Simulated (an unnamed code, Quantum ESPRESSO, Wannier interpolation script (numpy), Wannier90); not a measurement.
# AgAu: Hall conductivities by two programs, part 2 of 2

Aim: run one cell of AgAu through two programs and see how far the Hall conductivities agree.

unnamed code, and Quantum ESPRESSO with Wannier90; PBEsol, plane waves, spinors with spin–orbit coupling; Wannier interpolation.

So far. Step 4 (Sums over the zone): On the meshes from coarse to fine the spin Hall component z:xy at 100 K reads 236, 235 and 236 (hbar/e) S/cm. The last step changes it by under 1 %, so at the Fermi energy the sum has settled for this model. Step 5 (SCF on spinors, Quantum ESPRESSO): The run, held to time reversal, converged; its Fermi energy lies at 18.32 eV on this program's zero.

## 9. Interpolation on dense meshes

Level of this step: Wannier interpolation of PBEsol plane-wave DFT on spinors with spin-orbit coupling, PseudoDojo norm-conserving fully relativistic potentials; rigid bands, intrinsic parts (Wannier interpolation script (numpy)).

The same sums are made on Wannier90's model.

A script takes Wannier90's subspace and gauge as they are, with no iterations of its own, and reads the exact spin matrices. Pairs of states closer than 0.02 eV are damped in the spin and orbital sums (the key broadening serves the optics alone). Meshes are rounded to multiples of the Wannier mesh, and the results are averaged over the point group, which imposes its zeros and equalities. 

berry.in

```
seed = w
model = wannier90
reduce_mesh = true
fermi_energy = 18.31722
temperature = 100
threads = 2
electrons = 22
meshes = 18 18 18  36 36 36  48 48 48
outer_window = 9.29 57.05
frozen_window = 9.29 21.32
broadening = 0.1
```

Launch:

```sh
> python berry.py berry.in
```

The log of the run:

```text
Wannier interpolation of Berry-phase quantities

 bands 74, functions 36, k-points 216 (6 6 6), neighbours 8
 states in the outer window: 68 to 72; frozen: 22 to 24
 subspace: Omega_I = 26.9030 A^2 [...]; least singular value of the projections 1.89e-01; [...]; share on the trial orbitals 0.9952
 total spread 46.7794 A^2
   n      centre (A)                     spread (A^2)
   1    0.0000    0.0000    0.0000     1.8934
   2    0.0000    0.0000    0.0000     1.8934
   3    0.0000    0.0000    0.0000     2.0565
   4    0.0000    0.0000    0.0000     2.0565
   5    0.0000    0.0000    0.0000     1.9862
   6    0.0000    0.0000    0.0000     1.9862
[...]
sums are averaged over 24 operations of the point group (12 with time reversal)
 Fermi level of the model for 22 electrons at 100 K: 18.3815 eV (+64 meV from the typed one)
 model ready after 24 s

 anomalous Hall conductivity at the Fermi level (S/cm)
   mesh            T = 0: yz          zx          xy    |  T: yz          zx          xy       seconds   points summed
   18   18   18          0.0         0.0         0.0  |         0.0         0.0         0.0      15.5      5832
   36   36   36          0.0         0.0         0.0  |         0.0         0.0         0.0      17.6      6912
   48   48   48          0.0         0.0         0.0  |         0.0         0.0         0.0      35.9     14040
 mesh 18 18 18: spin Hall z:xy x:yz y:zx     231.1     239.9     240.7; orbital    -669.5    -703.3    -716.9; Nernst   0.000   0.000   0.000
 mesh 36 36 36: spin Hall z:xy x:yz y:zx     230.2     244.3     245.4; orbital    -665.0    -703.3    -720.3; Nernst   0.000   0.000   0.000
 mesh 48 48 48: spin Hall z:xy x:yz y:zx     231.1     241.7     242.5; orbital    -674.5    -705.0    -727.3; Nernst   0.000   0.000   0.000
 largest part removed by the averaging on the shifted mesh 18 18 18 (noise of model and mesh): ahc 0, shc 5, ohc 9

 at the Fermi level, T = 100 K: states below 22.006, density of states 0.683 /eV a cell
[...]
plasma energies xx yy zz (eV):    9.451    9.451    8.469
[...]
spin Hall conductivity ((hbar/e) S/cm); rows current, columns field
   x         4.7        0.0        0.0
             0.0       -4.7      241.7
             0.0     -242.5        0.0
   y         0.0       -4.7     -241.7
            -4.7        0.0        0.0
           242.5        0.0        0.0
   z         0.0      231.1        0.0
          -231.1        0.0        0.0
             0.0        0.0        0.0
 orbital (atom-centred) Hall conductivity ((hbar/e) S/cm); rows current, columns field
   x         3.2        0.0        0.0
             0.0       -3.2     -705.0
             0.0      727.3        0.0
   y         0.0       -3.2      705.0
            -3.2        0.0        0.0
          -727.3        0.0        0.0
   z         0.0     -674.5        0.0
           674.5        0.0        0.0
             0.0        0.0        0.0
[...]
done after 93 s
```

It took 94 s on 2 threads of Arm Neoverse N1, shared host; peak memory 0.74 GiB.

Counting electrons on the dense mesh moves the Fermi energy by +64 meV from the typed one; the mesh and smearing of the self-consistent run and the miss of the model all enter. All sums of the script use the moved value.

The model follows the run's bands within 1.5 eV of the Fermi energy to 23 meV r.m.s. and 56 meV at worst, inside the 50 and 400 meV that were set as limits.

On the meshes from coarse to fine the spin Hall component z:xy at 100 K reads 231, 230 and 231 (hbar/e) S/cm. The last step changes it by under 1 %, so at the Fermi energy the sum has settled for this model.

## 10. The two chains compared

Potentials: PAW in the unnamed code, norm-conserving in Quantum ESPRESSO. Cutoffs 420 and 1142.9 eV, self-consistent meshes 8×8×8 and 10×10×10, smearing 0.05 and 0.05 eV.

| quantity | unnamed code | Quantum ESPRESSO |
| --- | --- | --- |
| spin Hall conductivity ((hbar/e) S/cm) | 236 | 231 |
| miss along the path near the Fermi energy, r.m.s. (eV) | 0.008003 | 0.0226 |

The runs together, line z:xy. Spin Hall conductivity, z:xy against shift of the Fermi energy, zero at the neutral filling; values in (hbar/e) S/cm:

| shift of the Fermi energy (eV) | unnamed code | Quantum ESPRESSO |
| --- | --- | --- |
| -1.50 | 991 | 1018 |
| -1.35 | 784 | 800 |
| -1.20 | 660 | 668 |
| -1.05 | 555 | 559 |
| -0.95 | 501 | 504 |
| -0.80 | 430 | 430 |
| -0.65 | 372 | 370 |
| -0.50 | 328 | 325 |
| -0.35 | 291 | 287 |
| -0.20 | 263 | 258 |
| -0.05 | 242 | 238 |
| 0.00 | 236 | 231 |
| 0.05 | 231 | 226 |
| 0.20 | 223 | 217 |
| 0.35 | 227 | 221 |
| 0.50 | 248 | 242 |
| 0.65 | 287 | 277 |
| 0.80 | 356 | 352 |
| 0.95 | 418 | 407 |
| 1.05 | 495 | 491 |
| 1.20 | 594 | 526 |
| 1.35 | 638 | 624 |
| 1.50 | 560 | 537 |

## 11. By hand

The volume an atom is 17.41 Å³, and its cube root, d = 2.59 Å, serves as a length scale. One conductance quantum over that length gives (e²/h)/d = 3.874×10⁻⁵ S / 2.59×10⁻⁸ cm = 1496 S/cm. The computed 231 (ħ/e) × S/cm is 0.15 of that. For a sample with a resistivity of 50 μΩ cm (σ = 2×10⁴ S/cm, a value assumed for the example) the spin Hall angle, θ = (2e/ħ) σ_s/σ, would be 2 × 231/20000 = 2.3 %; authors who leave out the factor 2 quote half of that.

## 12. Summary of results

```
spin Hall conductivity, unnamed          : 236 (hbar/e) S/cm
spin Hall conductivity, Quantum ESPRESSO : 231 (hbar/e) S/cm
```

What this shows: The spin Hall conductivities, 236 and 231, differ by 2.1 % of the larger. Along the transition series the intrinsic spin Hall conductivity tends to be negative up to about seven s and d electrons an atom and positive beyond, following the sign of L·S. This crystal has 11, and its sign follows the trend. Over the scan the two curves (z:xy) lie furthest apart at a shift of 1.20 eV (594 against 526), which is 6.6 % of the larger curve's peak; it is a single point of the scan and may be an artefact of the mesh. Both models are summed by one script on like meshes, so this tests the states and the Wannier functions, not the sum. The spin operators differ too: projected for the unnamed code, exact for Quantum ESPRESSO. The orbital Hall values in the logs, 92 and -674, rest on different operators (the key l_leaves_out is set in one alone) and can't be compared. Only the intrinsic part is computed; wherever there are carriers, scattering adds side-jump and skew parts of either sign. The cell comes from a database of computed structures and need not be a phase that has been made.

[Logs and program files are shortened in this print: banners, set-up blocks, solver, clock and traceback lines can be left out without a mark of their own.]

[Logs are printed without paths, hosts, clocks, repeated set-up lines and the standing remarks that a program may print on its own settings, such as how far it seeks lower states.]

[Hosts, paths, dates, database ids (printed as entryN), source tags and the programs' standing remarks are cut or masked in the printed files.]

[Where a cell is said to come from a database of computed structures, the database is the Materials Project.]

[Lattice constants of own cells that a recipe calls measured were typed without a cited source.]

[This study's Quantum ESPRESSO runs used version 7.5.]
